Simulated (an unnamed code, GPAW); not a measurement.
# InGaSe2 (model structure) sheet: optical absorption, part 2 of 2

Aim: how much light one layer of InGaSe2 (model structure) absorbs, and at which energies. The cell was made here by substitution or stacking, whether or not such a phase is known. The cell is first relaxed with the unnamed code.

GPAW 26.7.0; DFT, revPBE, plane-wave PAW (GPAW data sets), scalar-relativistic, RPA, optical limit.

So far: The structure; Relaxation.

## Step 3: Ground state

The self-consistent density comes first; it also tells whether there is a gap, which decides the occupations and the need for a Drude term.

This step: DFT, revPBE, plane-wave PAW (GPAW data sets), scalar-relativistic, ground state (GPAW 26.7.0).

The cell differs from the one that the last finished run ended in (c 33.643 → 20.745 Å).

File gs.py:

```python
from ase import Atoms
from ase.dft.bandgap import bandgap
from gpaw import GPAW, PW, FermiDirac

atoms = Atoms(['In', 'Se', 'Se', 'Ga'],
              cell=[[3.987257418903, -0.000000000029, 0.000000000000],
                    [1.993628709476, 3.453066216183, 0.000000000000],
                    [0.000000000000, 0.000000000000, 20.744871160000]],
              scaled_positions=[[0.000000000000, 0.000000000000, 0.559211514800],
                                [0.666666666667, 0.666666666667, 0.623790443300],
                                [0.666666666667, 0.666666666667, 0.376209556700],
                                [0.000000000000, 0.000000000000, 0.430298862300]],
              pbc=[True, True, False])
atoms.calc = GPAW(mode=PW(500), xc='revPBE', kpts={'size': (7, 7, 1), 'gamma': True},
                  occupations=FermiDirac(0.05), maxiter=150, txt='gs.txt')
print('energy (eV)', atoms.get_potential_energy())
print('Fermi level (eV)', atoms.calc.get_fermi_level())
print('valence electrons', atoms.calc.get_number_of_electrons())
print('gap (eV)', bandgap(atoms.calc, output=None)[0])
print('direct gap (eV)', bandgap(atoms.calc, direct=True, output=None)[0])
atoms.calc.write('gs.gpw')
```

Started as:

```console
$ OMP_NUM_THREADS=1 python gs.py
```

Numbers of over 12 decimals in the logs are rounded to 6 here.

What it wrote:

```text
__  _  _
 | _ |_)|_||  |
 |__||  | ||/\| - 26.7.0

Versions:
  Python: 3.12.14
  ASE:    3.29.0
  Numpy:  2.5.5
  Scipy:  1.18.1
  Libxc:  7.0.0

Input parameters:
  mode=PW(ecut=500.0),
  kpts=MonkhorstPack(size=(7, 7, 1), gamma=True),
  maxiter=150,
  occupations=Occupations(name='fermi-dirac', width=0.05, fixmagmom=False),
  xc=XC(name='revPBE')

Diagonalizing LCAO Hamiltonian
Converting LCAO to pw mode

                   Se

       In

       Ga          Se

Atoms  # Å, Bohr magnetons
|   | symbol |        x |        y |         z |    initial magnetic moments |
| 0 |     In | 0.000000 | 0.000000 | 11.600771 | ( 0.0000,  0.0000,  0.0000) |
| 1 |     Se | 3.987257 | 2.302044 | 12.940452 | ( 0.0000,  0.0000,  0.0000) |
| 2 |     Se | 3.987257 | 2.302044 |  7.804419 | ( 0.0000,  0.0000,  0.0000) |
| 3 |     Ga | 0.000000 | 0.000000 |  8.926494 | ( 0.0000,  0.0000,  0.0000) |

Unit cell  # Å
| periodic |        x |         y |         z |   lengths |    angles |
|      yes | 3.987257 | -0.000000 |  0.000000 |  3.987257 | 90.000000 |
|      yes | 1.993629 |  3.453066 |  0.000000 |  3.987257 | 90.000000 |
|       no | 0.000000 |  0.000000 | 20.744871 | 20.744871 | 60.000000 |

Number of symmetries: 6
Symmetry operations  # r_c * U_cc + t_c -> r_c
|   | kind |            matrix            |
| 0 |  E   |  1, 0, 0,  0, 1, 0,  0, 0, 1 |
| 1 |  σ   |  1,-1, 0,  0,-1, 0,  0, 0, 1 |
| 2 |  σ   |  0, 1, 0,  1, 0, 0,  0, 0, 1 |
| 3 |  C3  |  0,-1, 0,  1,-1, 0,  0, 0, 1 |
| 4 |  C3  | -1, 1, 0, -1, 0, 0,  0, 0, 1 |
| 5 |  σ   | -1, 0, 0, -1, 1, 0,  0, 0, 1 |

BZ-sampling:
  Number of BZ points: 49
  Number of IBZ points: 8

  Monkhorst-Pack size: [7, 7, 1]
  Monkhorst-Pack shift: [0, 0, 0]

K-points  # in reciprocal-cell coordinates
|   |                                coordinates |     weight |
| 0 | (  0.00000000,   0.00000000,   0.00000000) | 0.02040816 |
| 1 | (  0.14285714,   0.14285714,   0.00000000) | 0.12244898 |
| 2 | (  0.28571429,   0.14285714,   0.00000000) | 0.12244898 |
| 3 | (  0.28571429,   0.28571429,   0.00000000) | 0.12244898 |
| 4 | (  0.42857143,  -0.28571429,   0.00000000) | 0.12244898 |
| 5 | (  0.42857143,  -0.14285714,   0.00000000) | 0.12244898 |
| 6 | (  0.42857143,   0.28571429,   0.00000000) | 0.24489796 |
| 7 | (  0.42857143,   0.42857143,   0.00000000) | 0.12244898 |

Plane wave coefficients: 7293
Cutoff: 500.0 eV

Spin-components: 1 (collinear spins)
Bands:           21
Projectors:      21
Spin-degeneracy: 2
Datatype:        complex128

Parallelization:
  kpt:    1
  domain: 1
  band:   1

Density:
  Valence electrons: 28.0
  Components: 1
  Grid points: [ 21  21 108]
  Charge: 0.0  # |e|

Potential:
  Grid points: [ 21  21 108]

species:
  In:
    name:    Indium
    id:
    Z:       49.0
    valence: 13
    core:    36
    charge:  0.0  # [|e|]
    compensation charges:
      type: gauss
      rc: 0.36  # [Å]
      lmax: 2
    cutoffs:
      filter: 2.09  # [Å]
      core: 2.48  # [Å]
    projectors
    | kind |    occ | energy [eV] | rcut [Å] |
    |   5s |  2.000 |      -8.129 |    1.185 |
    |   5p |  1.000 |      -2.456 |    1.244 |
    |   4d | 10.000 |     -18.611 |    1.148 |
    |    s |        |      19.083 |    1.185 |
    |    p |        |      24.755 |    1.244 |
    |    d |        |       8.601 |    1.148 |

    Using partial waves for In as LCAO basis

  Se:
    name:    Selenium
    id:
    Z:       34.0
    valence: 6
    core:    28
    charge:  0.0  # [|e|]
    compensation charges:
      type: gauss
      rc: 0.27  # [Å]
      lmax: 2
    cutoffs:
      filter: 1.77  # [Å]
      core: 2.67  # [Å]
    projectors
    | kind |    occ | energy [eV] | rcut [Å] |
    |   4s |  2.000 |     -17.218 |    0.847 |
    |   4p |  4.000 |      -6.473 |    1.005 |
    |    s |        |       9.994 |    0.847 |
    |    p |        |      20.738 |    1.005 |
    |    d |        |       0.000 |    0.847 |

    Using partial waves for Se as LCAO basis

  Ga:
    name:    Gallium
    id:
    Z:       31.0
    valence: 3
    core:    28
    charge:  0.0  # [|e|]
    compensation charges:
      type: gauss
      rc: 0.37  # [Å]
      lmax: 2
    cutoffs:
      filter: 2.06  # [Å]
      core: 4.17  # [Å]
    projectors
    | kind |    occ | energy [eV] | rcut [Å] |
    |   4s |  2.000 |      -8.879 |    1.164 |
    |   4p |  1.000 |      -2.530 |    1.164 |
    |    s |        |      18.332 |    1.164 |
    |    p |        |      24.682 |    1.164 |
    |    d |        |       0.000 |    1.164 |

    Using partial waves for Ga as LCAO basis

Reference energy: -345086.911043  # eV

eigensolver:
  PPCG
  Converge bands: occupied
  niter=2

density mixing:
  MSR1-Mixer
  Pratt-step length: 0.05
  Maximum mixing coefficient: 0.75
  Old densities: 10
  SVD Regularization: 0.005
  Good broyden scale: 1.0
  Trust region scale: 1.0
  Backstep threshold: 4.0
  History deletion threshold: 6.0
  Fourier metric: weight=20.0, sigma=0.015

occupation numbers:
  Fermi-Dirac:
    width: 0.0500  # eV

poisson solver:
  ecut: 4000.0  # eV

xc functional:
  name: revPBE with 2 nearest neighbor stencil

convergence criteria:
- Maximum [total energy] change in last 3 cyles: 0.0005 eV / valence electron
- Maximum integral of absolute [dens]ity change: 0.0001 electrons / valence electron
- Maximum integral of absolute [eigenst]ate change: 4e-08 eV^2 / valence electron
maximum number of iterations: 150

SCF iterations
|iter     |      energy | eigst |  dens |
|iter:   1||  -14.044226 | -0.43 |       |
|iter:   2||  -13.980025 | -2.08 | -1.12 |
|iter:   3||  -13.845525 | -1.87 | -1.16 |
|iter:   4||  -13.830574 | -2.26 | -1.52 |
|iter:   5||  -13.816364 | -2.92 | -1.83 |
|iter:   6||  -13.794170 | -3.38 | -1.99 |
|iter:   7||  -13.794305 | -4.15 | -2.41 |
|iter:   8||  -13.794361c| -5.29 | -3.07 |
|iter:   9||  -13.794367c| -6.21 | -3.65 |
|iter:  10||  -13.794367c| -6.95 | -4.15c|
|iter:  11||  -13.794367c| -7.74c| -4.63c|

Converged in 11 steps
Energy contributions relative to reference atoms: (reference = -345086.911043)

Energy contributions:
  Kinetic:          31.247988
  Coulomb:         -29.870141
  Zero:              0.126898
  External:          0.000000
  Xc:              -15.299112
  Entropy:          -0.000000
  Spinorbit:         0.000000
  ----------------------------
  Free energy:     -13.794368
  Extrapolated:    -13.794367

dipole moment: (-32.817426, -18.947149, -0.014735)  # |e|*Ang

Fermi level: -1.387
Eigenvalues  # (at kpt = [0.000, 0.000, 0.000])
| band index |      eig [eV] | occ [0-2] |
|          0 |       -15.794 |     2.000 |
|        ... |               |           |
|          6 |       -14.536 |     2.000 |
|          7 |        -7.603 |     2.000 |
|          8 |        -5.217 |     2.000 |
|          9 |        -3.005 |     2.000 |
|         10 |        -3.005 |     2.000 |
|         11 |        -2.418 |     2.000 |
|         12 |        -2.418 |     2.000 |
|         13 |        -2.167 |     2.000 |
|         14 |        -0.790 |     0.000 |
|         15 |         0.704 |     0.000 |
|         16 |         2.485 |     0.000 |
|         17 |         2.485 |     0.000 |
|         18 |         3.172 |     0.000 |
|         19 |         3.361 |     0.000 |
|         20 |         4.098 |     0.000 |

Gap: 1.294 eV
Transition (v -> c):
  (s=0, k=1, n=13, [0.14, 0.14, 0.00]) -> (s=0, k=0, n=14, [0.00, 0.00, 0.00])
Direct/indirect transitions are different
Direct gap: 1.378 eV
Transition at: (s=0, k=0, n=13, [0.00, 0.00, 0.00])
vacuum-level: 3.717  # V

--- standard output ---
energy (eV) -13.794367
Fermi level (eV) -1.387462
valence electrons 28.0
gap (eV) 1.293982
direct gap (eV) 1.377866
```

This step gave:

| Property | Result |
| --- | --- |
| energy | -13.79 eV |
| Fermi energy | -1.387 eV |
| gap on the k-mesh | 1.294 eV |
| direct gap on the mesh | 1.378 eV |
| electrons | 28 |

There is a gap, 1.29 eV on this mesh (points off the mesh can give less), so no carriers' term is needed.

## Step 4: Bands for the response

The response needs many more empty bands than the density does.

This step: DFT, revPBE, plane-wave PAW (GPAW data sets), scalar-relativistic, bands at fixed density (GPAW 26.7.0).

File nscf.py:

```python
from ase.dft.bandgap import bandgap
from gpaw import GPAW, FermiDirac

calc = GPAW('gs.gpw').fixed_density(kpts={'size': (18, 18, 1), 'gamma': True}, nbands=67, convergence={'bands': 61},
                                    occupations=FermiDirac(0.001), txt='nscf.txt')
print('gap (eV)', bandgap(calc, output=None)[0])
print('direct gap (eV)', bandgap(calc, direct=True, output=None)[0])
print('top band over the Fermi level (eV)', min(calc.get_eigenvalues(kpt=k)[60] for k in range(len(calc.get_ibz_k_points()))) - calc.get_fermi_level())
calc.write('full.gpw', mode='all')
```

Started as:

```console
$ OMP_NUM_THREADS=1 python nscf.py
```

What it wrote:

```text
Diagonalizing LCAO Hamiltonian
Converting LCAO to pw mode
convergence criteria:
- Maximum integral of absolute [eigenst]ate change: 4e-08 eV^2 / valence electron
maximum number of iterations: 150

SCF iterations
|iter     |      energy | eigst |  dens |
|iter:   1||             | +3.61 |       |
|iter:   2||             | +2.19 |       |
|iter:   3||             | +1.20 |       |
|iter:   4||             | +0.02 |       |
|iter:   5||             | -0.95 |       |
|iter:   6||             | -1.71 |       |
|iter:   7||             | -2.35 |       |
|iter:   8||             | -2.97 |       |
|iter:   9||             | -3.58 |       |
|iter:  10||             | -4.16 |       |
|iter:  11||             | -4.75 |       |
|iter:  12||             | -5.33 |       |
|iter:  13||             | -5.92 |       |
|iter:  14||             | -6.50 |       |
|iter:  15||             | -6.98 |       |
|iter:  16||             | -7.45c|       |
SCF steps: 16
  __  _  _
 | _ |_)|_||  |
 |__||  | ||/\| - 26.7.0

Versions:
  Python: 3.12.14
  ASE:    3.29.0
  Numpy:  2.5.5
  Scipy:  1.18.1
  Libxc:  7.0.0

Input parameters:
  mode=PW(ecut=500.0),
  convergence={'bands': 61},
  gpts=array([ 21,  21, 108]),
  kpts=MonkhorstPack(size=(18, 18, 1), gamma=True),
  maxiter=150,
  nbands=67,
  occupations=Occupations(name='fermi-dirac', width=0.001, fixmagmom=False),
  parallel={},
  xc=XC(name='revPBE')

--- standard output ---
gap (eV) 1.291812
direct gap (eV) 1.377866
top band over the Fermi level (eV) 17.707360
```

This step gave:

- gap on the k-mesh: 1.292 eV

## Step 5: Dielectric function, RPA

Local fields let the induced charge screen the field inside the cell, which as a rule lowers ε, most along directions where the density is uneven.

This step: DFT, revPBE, plane-wave PAW (GPAW data sets), scalar-relativistic, RPA, optical limit (GPAW 26.7.0).

File df.py:

```python
from gpaw.response.df import DielectricFunction

df = DielectricFunction('full.gpw', frequencies={'type': 'nonlinear', 'domega0': 0.03, 'omega2': 8},
                        ecut=80,
                        eta=0.05,
                        nbands=61,
                        truncation='2D',
                        txt='df.txt')
for direction in ['x', 'z']:
    df.get_polarizability(xc='RPA', direction=direction, filename=f'df_{direction}.csv')
```

Started as:

```console
$ OMP_NUM_THREADS=1 python df.py
```

What it wrote:

```text
Using integrator: PointIntegrator
NonLinearFrequencyDescriptor(from 0.000 to 33.644 eV, 410 points)
Nonperiodic BCs:  [False False  True]
Using integrator: PointIntegrator
NonLinearFrequencyDescriptor(from 0.000 to 33.644 eV, 410 points)
Nonperiodic BCs:  [False False  True]

Calculating chi0 body with:
    Ground state adapter containing:
    Number of spins: 1
    Number of kpoints: 324
    Number of irreducible kpoints: 37
    Number of completely occupied states: 14
    Number of partially occupied states: 14

    Linear response parametrization:
    q_c: [0.0, 0.0, 0.0]
    Number of frequency points: 410
    Planewave cutoff: 80.0
    Number of bands: 61
    Number of planewaves: 433
    Broadening (eta): 0.05

Integrating chi0 body.

Symmetries of q_c:
    Direct symmetries (Uq -> q): 6
    Indirect symmetries (TUq -> q): 6
In total 12 allowed symmetries.

37 groups of equivalent kpoints. 88.580247% reduction.

Integral kind: spectral function

Calculating chi0 optical extensions with:
    Ground state adapter containing:
    Number of spins: 1
    Number of kpoints: 324
    Number of irreducible kpoints: 37
    Number of completely occupied states: 14
    Number of partially occupied states: 14

    Linear response parametrization:
    Number of frequency points: 410
    Planewave cutoff: 80.0
    Number of bands: 61
    Number of planewaves: 433
    Broadening (eta): 0.05
Integrating chi0 head and wings.

Symmetries of q_c:
    Direct symmetries (Uq -> q): 6
    Indirect symmetries (TUq -> q): 6
In total 12 allowed symmetries.

37 groups of equivalent kpoints. 88.580247% reduction.

Integral kind: spectral function wings
```

Numbers from this step:

```
static polarisability along x : 4.081 Å
```

Some rows of df_x.csv (energy; Re and Im without local fields; Re and Im with them):

```text
0.000000, 4.907692, -0.000000, 4.080986, -0.000000
0.460735, 4.976418, 0.015299, 4.136103, 0.012280
0.943989, 5.222228, 0.037656, 4.334146, 0.030482
1.451455, 5.874113, 0.132870, 4.874017, 0.115292
1.984998, 6.509546, 0.678703, 5.311593, 0.593225
2.546682, 6.859205, 1.895301, 5.423567, 1.521927
3.138794, 9.468733, 2.984734, 7.106972, 2.109702
3.763875, 13.382539, 12.049273, 10.416687, 6.893061
4.424758, -0.962035, 6.356678, -0.331925, 6.247655
5.124608, -0.891773, 5.954519, -0.668081, 4.683723
5.866977, -0.111017, 5.311197, 0.426722, 4.180616
6.655862, -2.702456, 4.838420, -1.412073, 4.119167
7.495775, -2.821376, 2.101866, -2.387375, 2.352640
8.391833, -2.078975, 1.209734, -2.027376, 1.331904
9.349861, -1.641158, 1.075429, -1.476419, 1.136354
10.376517, -1.556604, 0.840889, -1.223664, 0.870960
11.479449, -1.288145, 0.510145, -1.166614, 0.667269
12.667487, -0.992905, 0.363574, -0.908415, 0.414738
13.950874, -0.714680, 0.339955, -0.637320, 0.271320
15.341572, -0.672138, 0.256237, -0.474757, 0.323952
16.853625, -0.597534, 0.239471, -0.439179, 0.279610
```

The absorbance of the free sheet, E ∥ x has structure finer than the step of the table below, so its rows give means over 0.5 eV, whole bins alone (the curve runs from 0 to 17.6 eV). Peaks (eV: height): 4.16: 26.2, 4.61: 19.0, 6.23: 17.3.

Sum at mesh points, not converged in k; values under the direct gap are tails of Lorentzian lines. Absorbance of the free sheet, E ∥ x against photon energy; means over each step:

photon energy (eV), absorbance of the free sheet, E ∥ x (%) and a bar:
```
      0.5        0.0 
      1.0        0.0 
      1.5        0.2 
      2.0        1.0 #
      2.5        2.6 ####
      3.0        4.0 ######
      3.5        8.7 ############
      4.0       21.3 ##############################
      4.5       16.8 ########################
      5.0       13.0 ##################
      5.5       12.0 #################
      6.0       14.5 ####################
      6.5       14.3 ####################
      7.0       13.0 ##################
      7.5       10.2 ##############
      8.0        8.6 ############
      8.5        6.5 #########
      9.0        7.0 ##########
      9.5        6.6 #########
     10.0        6.1 #########
     10.5        5.5 ########
     11.0        4.9 #######
     11.5        4.8 #######
     12.0        3.8 #####
     12.5        3.3 #####
     13.0        2.6 ####
     13.5        2.8 ####
     14.0        2.4 ###
     14.5        2.6 ####
     15.0        2.7 ####
     15.5        3.0 ####
     16.0        3.0 ####
     16.5        3.0 ####
     17.0        2.7 ####
```

The Im polarisability per area has structure finer than the step of the table below, so its rows give means over 0.5 eV, whole bins alone (the curve runs from 0 to 17.6 eV). Peaks (eV: height): E ∥ x 4.11: 13.9, 4.61: 8.09, 6.23: 5.33; E ∥ z 9.35: 0.375, 13.86: 1.32, 15.54: 1.15.

Sum at mesh points, not converged in k; values under the direct gap are tails of Lorentzian lines. The Im polarisability per area by photon energy; means over each step:

| photon energy (eV) | E ∥ x (Å) | E ∥ z (Å) |
| --- | --- | --- |
| 0.5 | 0.0137 | 3.2e-4 |
| 1.0 | 0.0350 | 9.6e-4 |
| 1.5 | 0.221 | 0.00919 |
| 2.0 | 0.770 | 0.0159 |
| 2.5 | 1.67 | 0.0216 |
| 3.0 | 2.21 | 0.0254 |
| 3.5 | 4.30 | 0.0296 |
| 4.0 | 11.0 | 0.0340 |
| 4.5 | 7.12 | 0.0830 |
| 5.0 | 4.72 | 0.0677 |
| 5.5 | 3.93 | 0.0823 |
| 6.0 | 4.48 | 0.127 |
| 6.5 | 4.09 | 0.0915 |
| 7.0 | 3.42 | 0.0792 |
| 7.5 | 2.41 | 0.0992 |
| 8.0 | 1.87 | 0.169 |
| 8.5 | 1.30 | 0.213 |
| 9.0 | 1.32 | 0.258 |
| 9.5 | 1.18 | 0.325 |
| 10.0 | 1.03 | 0.263 |
| 10.5 | 0.868 | 0.261 |
| 11.0 | 0.745 | 0.483 |
| 11.5 | 0.691 | 0.526 |
| 12.0 | 0.517 | 0.643 |
| 12.5 | 0.425 | 0.732 |
| 13.0 | 0.318 | 0.960 |
| 13.5 | 0.332 | 1.18 |
| 14.0 | 0.276 | 1.22 |
| 14.5 | 0.289 | 1.12 |
| 15.0 | 0.286 | 0.951 |
| 15.5 | 0.315 | 0.969 |
| 16.0 | 0.305 | 0.750 |
| 16.5 | 0.292 | 0.750 |
| 17.0 | 0.257 | 0.721 |

## Step 6: Outcome

- static polarisability along x: 4.08 Å

What this shows: At this level (revPBE, RPA) the InGaSe2 sheet has a static in-plane polarisability of 4.08 Å and absorbs 1.9 % of green light at normal incidence. On the mesh the gap is 1.29 eV and the least direct gap 1.38 eV, so on this mesh the band edges lie at different points. Excitons and phonon-assisted transitions are missing; revPBE gaps are as a rule too small, which pulls the onset down and the polarisability up. Spin-orbit coupling is left out although heavy atoms are present. The curves end at 18 eV, about where the summed bands run out. GPAW gives the polarisability directly, with the Coulomb interaction cut off across the sheet. The sum runs over mesh points 0.10 Å⁻¹ apart with no interpolation, so peaks are partly noise of the mesh and static values carry its error.

[Machine, clock and banner lines and Python warnings are left out of the logs.]

[Logs are printed without paths, hosts, clocks, repeated set-up lines and the standing remarks that a program may print on its own settings, such as how far it seeks lower states.]

[Hosts, paths, dates, database ids (printed as entryN), source tags and the programs' standing remarks are cut or masked in the printed files.]
